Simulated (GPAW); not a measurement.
# Magnetic state of EuNi2Ge2 from several starts, part 2 of 2

Aim: find out whether EuNi2Ge2 carries moments, and which collinear order costs least.

GPAW 26.7.0; PBE with U = 6 eV on Eu f; plane waves with GPAW's PAW setups, scalar-relativistic.

So far. Step 2 (Start 1: ferro +++): After 17 cycles the largest moment stands at 6.74 μB.

## Step 3: Order 2, typed as antiferro q=(1/2,1/2,1/2) +-+-+-

Another pattern of signs weighs the neighbour shells otherwise.

This order needs a doubled cell of 10 atoms. Its mesh is chosen so that both cells sample the same points.

order2.py

```python
import json
import numpy as np
from ase import Atoms
from ase.parallel import paropen, parprint
from gpaw import GPAW

atoms = Atoms(['Eu', 'Eu', 'Ni', 'Ni', 'Ni', 'Ni', 'Ge', 'Ge', 'Ge', 'Ge'],
    cell=[[-4.1062991, 4.1062991, 10.04926026],
         [0.0, 0.0, 10.04926026],
         [0.0, 4.1062991, 0.0]],
    scaled_positions=[[0.0, 0.0, 0.0],
         [0.5, 0.0, 0.0],
         [0.5, 0.75, 0.5],
         [0.0, 0.75, 0.5],
         [0.0, 0.25, 0.5],
         [0.5, 0.25, 0.5],
         [0.0, 0.63527249, 0.0],
         [0.5, 0.63527249, 0.0],
         [0.0, 0.36472751, 0.0],
         [0.5, 0.36472751, 0.0]],
    pbc=True,
    magmoms=[7.0, -7.0, 1.0, -1.0, 1.0, -1.0, 0.0, 0.0, 0.0, 0.0])
atoms.calc = GPAW(mode={'name': 'pw', 'ecut': 700},
    xc='PBE',
    kpts={'size': (5, 10, 10), 'gamma': True},
    occupations={'name': 'fermi-dirac', 'width': 0.05},
    convergence={'density': 1e-05, 'energy': 1e-05},
    maxiter=200,
    setups={'Eu': ':f,6.0'},
    symmetry={'tolerance': 1e-4},
    txt='order2.txt')
e = atoms.get_potential_energy(force_consistent=True)
res = {'free_energy': e, 'energy_sigma0': atoms.get_potential_energy(), 'fermi_energy': atoms.calc.get_fermi_level()}
res['moments'] = atoms.get_magnetic_moments().tolist()
res['total'] = atoms.get_magnetic_moment()
parprint('site moments (muB):', np.round(res['moments'], 3))
parprint(f"total moment: {res['total']:.3f} muB")
parprint(f'free energy: {e:.6f} eV')
atoms.calc.write('order2.gpw')
with paropen('results.json', 'w') as f:
    json.dump(res, f)
```

The run is started by

```console
$ OMP_NUM_THREADS=1 mpirun -n 4 gpaw python order2.py > order2.log
```

Log:

```text
UserWarning: The angles between your unit-cell vectors are 90.0, 69.3 and 30.0 degrees.  Results may be wrong!  Please Niggli-reduce your unit-cell so that the angles are closer to 90 degrees:

  from ase.build import niggli_reduce
  niggli_reduce(atoms)

UserWarning: The angles between your unit-cell vectors are 90.0, 69.3 and 30.0 degrees.  Results may be wrong!  Please Niggli-reduce your unit-cell so that the angles are closer to 90 degrees:

  from ase.build import niggli_reduce
  niggli_reduce(atoms)

UserWarning: The angles between your unit-cell vectors are 90.0, 69.3 and 30.0 degrees.  Results may be wrong!  Please Niggli-reduce your unit-cell so that the angles are closer to 90 degrees:

  from ase.build import niggli_reduce
  niggli_reduce(atoms)

UserWarning: The angles between your unit-cell vectors are 90.0, 69.3 and 30.0 degrees.  Results may be wrong!  Please Niggli-reduce your unit-cell so that the angles are closer to 90 degrees:

  from ase.build import niggli_reduce
  niggli_reduce(atoms)

UserWarning: Initial realspace grid (72,63,27) inconsistent with symmetries.
UserWarning: Initial realspace grid (72,63,27) inconsistent with symmetries.
UserWarning: Initial realspace grid (72,63,27) inconsistent with symmetries.
UserWarning: Initial realspace grid (72,63,27) inconsistent with symmetries.
UserWarning: Using symmetrized grid: (72,72,72).

UserWarning: Using symmetrized grid: (72,72,72).

UserWarning: Using symmetrized grid: (72,72,72).

UserWarning: Using symmetrized grid: (72,72,72).

--- order2.txt ---
Input parameters:
  mode=PW(ecut=700),
  convergence={'density': 1e-05, 'energy': 1e-05},
  kpts=MonkhorstPack(size=(5, 10, 10), gamma=True),
  maxiter=200,
  occupations=Occupations(name='fermi-dirac', width=0.05),
  setups={'Eu': ':f,6.0'},
  symmetry=Symmetry(tolerance=0.0001),
  xc=XC(name='PBE')

Diagonalizing LCAO Hamiltonian
Converting LCAO to pw mode

          Ni

        Ge

        GeNi
              Ni

        Eu  Ge

            GeNi

            Eu

Atoms  # Å, Bohr magnetons
|   | symbol |         x |        y |         z |    initial magnetic moments |
|---|--------|-----------|----------|-----------|-----------------------------|
| 0 |     Eu |  0.000000 | 0.000000 |  0.000000 | ( 0.0000,  0.0000,  7.0000) |
| 1 |     Eu | -2.053150 | 2.053150 |  5.024630 | ( 0.0000,  0.0000, -7.0000) |
| 2 |     Ni | -2.053150 | 4.106299 | 12.561575 | ( 0.0000,  0.0000,  1.0000) |
| 3 |     Ni |  0.000000 | 2.053150 |  7.536945 | ( 0.0000,  0.0000, -1.0000) |
| 4 |     Ni |  0.000000 | 2.053150 |  2.512315 | ( 0.0000,  0.0000,  1.0000) |
| 5 |     Ni | -2.053150 | 4.106299 |  7.536945 | ( 0.0000,  0.0000, -1.0000) |
| 6 |     Ge |  0.000000 | 0.000000 |  6.384019 | ( 0.0000,  0.0000,  0.0000) |
| 7 |     Ge | -2.053150 | 2.053150 | 11.408649 | ( 0.0000,  0.0000,  0.0000) |
| 8 |     Ge |  0.000000 | 0.000000 |  3.665242 | ( 0.0000,  0.0000,  0.0000) |
| 9 |     Ge | -2.053150 | 2.053150 |  8.689872 | ( 0.0000,  0.0000,  0.0000) |

Number of symmetries: 2

BZ-sampling:
  Number of BZ points: 500
  Number of IBZ points: 141

  Monkhorst-Pack size: [5, 10, 10]
  Monkhorst-Pack shift: [0.0, 0.05, 0.05]

Plane wave coefficients: 7172
Cutoff: 700.0 eV

Spin-components: 2 (collinear spins)
Bands:           73
Projectors:      60
Spin-degeneracy: 1
Datatype:        complex128

Parallelization:
  kpt:    4
  domain: 1
  band:   1

Density:
  Valence electrons: 114.0
  Components: 2
  Grid points: [72 72 72]
  Charge: 0.0  # |e|

Potential:
  Grid points: [72 72 72]

[... setups left out ...]
Reference energy: -984024.168423  # eV

convergence criteria:
- Maximum integral of absolute [dens]ity change: 1e-05 electrons / valence electron
- Maximum [total energy] change in last 3 cyles: 1e-05 eV / valence electron
- Maximum integral of absolute [eigenst]ate change: 4e-08 eV^2 / valence electron
maximum number of iterations: 200

SCF iterations
|iter     |      energy | eigst |  dens |  magmom |
|---------|-------------|-------|-------|---------|
|iter:   1|       0s |  -76.356955 | +0.94 |       |  -0.0000|
|iter:   2|     500s |  -72.374451 | -0.15 | -0.84 |  +0.0000|
|iter:   3|     945s |  -71.867610 | -0.92 | -1.13 |  +0.0000|
|iter:   4|    1419s |  -71.697614 | -1.09 | -1.23 |  +0.0000|
|iter:   5|    1924s |  -71.786594 | -1.43 | -1.39 |  +0.0000|
```

The job ended after 46 min (4 MPI ranks of Intel Xeon Platinum 8259CL at 2.50GHz (Skylake/Cascade Lake), shared host; peak memory 8.1 GiB).

The program warns that the cell vectors are strongly skewed. A reduced cell would be the safer input.

The run was cut off at its time limit.

The skewed cell forces a large grid; a reduced cell would run far faster.

## Step 4: Start 3: no spin polarisation

A run without seeds gives the energy of the state without moments.

nospin.py

```python
import json
import numpy as np
from ase import Atoms
from ase.parallel import paropen, parprint
from gpaw import GPAW

atoms = Atoms(['Eu', 'Ni', 'Ni', 'Ge', 'Ge'],
    cell=[[-2.05314955, 2.05314955, 5.02463013],
         [2.05314955, -2.05314955, 5.02463013],
         [2.05314955, 2.05314955, -5.02463013]],
    scaled_positions=[[0.0, 0.0, 0.0],
         [0.25, 0.75, 0.5],
         [0.75, 0.25, 0.5],
         [0.63527249, 0.63527249, 0.0],
         [0.36472751, 0.36472751, 0.0]],
    pbc=True)
atoms.calc = GPAW(mode={'name': 'pw', 'ecut': 700},
    xc='PBE',
    kpts={'size': (10, 10, 10), 'gamma': True},
    occupations={'name': 'fermi-dirac', 'width': 0.05},
    convergence={'density': 1e-05, 'energy': 1e-05},
    maxiter=200,
    setups={'Eu': ':f,6.0'},
    symmetry={'tolerance': 1e-4},
    txt='nospin.txt')
e = atoms.get_potential_energy(force_consistent=True)
res = {'free_energy': e, 'energy_sigma0': atoms.get_potential_energy(), 'fermi_energy': atoms.calc.get_fermi_level()}
parprint(f'free energy: {e:.6f} eV')
atoms.calc.write('nospin.gpw')
with paropen('results.json', 'w') as f:
    json.dump(res, f)
```

The run is started by

```console
$ OMP_NUM_THREADS=1 mpirun -n 4 gpaw python nospin.py > nospin.log
```

Log:

```text
free energy: -26.527683 eV

--- nospin.txt ---
Input parameters:
  mode=PW(ecut=700),
  convergence={'density': 1e-05, 'energy': 1e-05},
  kpts=MonkhorstPack(size=(10, 10, 10), gamma=True),
  maxiter=200,
  occupations=Occupations(name='fermi-dirac', width=0.05),
  setups={'Eu': ':f,6.0'},
  symmetry=Symmetry(tolerance=0.0001),
  xc=XC(name='PBE')

Diagonalizing LCAO Hamiltonian
Converting LCAO to pw mode

       Ge

[...]
|        ... |               |           |
|         21 |         6.935 |     2.000 |
|         22 |         7.520 |     2.000 |
|         23 |         7.869 |     2.000 |
|         24 |         7.880 |     2.000 |
[...]
|         34 |        11.506 |     0.000 |
|         35 |        12.671 |     0.000 |
|         36 |        12.865 |     0.000 |
|        ... |               |           |
|         38 |        13.434 |     0.000 |

No gap
No difference between direct/indirect transitions


[key lines of the parts left out:]
Free energy:     -26.527683
Converged in 27 steps
dipole moment: (-25.124202, -25.124202, 3.920256)  # |e|*Ang
Fermi level: 9.173
```

The job ended after 6.1 min (4 MPI ranks; peak memory 1.4 GiB).

Numbers from this step:

```
final state : non-magnetic (no spin polarisation)
```

It lies 3180 meV a seeded atom over the first start.

## Step 5: The states side by side

These are free energies at a smearing of 0.05 eV, so its entropy term is in the differences. They are divided by the number of seeded atoms, so that cells of unlike size compare. Wavevectors q in the names are fractions of the reciprocal vectors of the first run's cell.

Orders:

| start | final state | typed order kept | energy over the lowest (meV a seeded atom) | largest site moment (μB) | net moment (μB a primitive cell) | mesh matched | CPU time (s) |
| --- | --- | --- | --- | --- | --- | --- | --- |
| ferro +++ | ferromagnetic | no | 0 | 6.74 | 7.135 | yes | 1760 |
| no spin polarisation | non-magnetic | - | 3180 | 0 | 0 | yes | 1466 |

## Step 6: Results

```
lower run                               : with moments
largest site moment                     : 6.74 μB
next state                              : non-magnetic, 3180 meV a seeded atom higher
run without spin seeds, over the lowest : 3180 meV a seeded atom
```

**Reading.** No opposed order could be compared. The parallel start holds moments up to 6.74 μB. The divisor counts seeded atoms that end without a moment (2 of 3 in the lowest run); counted by the atoms that keep one, the energies are 3 times larger. 1 start gave no converged result and is missing from the ranking; a lower order may hide there. Under a U a spinless open shell is left with part-filled orbitals, which the U penalises, so its energy is no clean measure of what the moments gain. No antiferromagnetic order was obtained, so the session says nothing on how the moments order. The f shell is half filled, so the spin-only picture is fair.

[Logs and program files are shortened in this print: banners, set-up blocks, solver, clock and traceback lines can be left out without a mark of their own.]

[Logs are printed without paths, hosts, clocks, repeated set-up lines and the standing remarks that a program may print on its own settings, such as how far it seeks lower states.]

[Hosts, paths, dates, database ids (printed as entryN), source tags and the programs' standing remarks are cut or masked in the printed files.]

[Where a cell is said to come from a database of computed structures, the database is the Materials Project.]
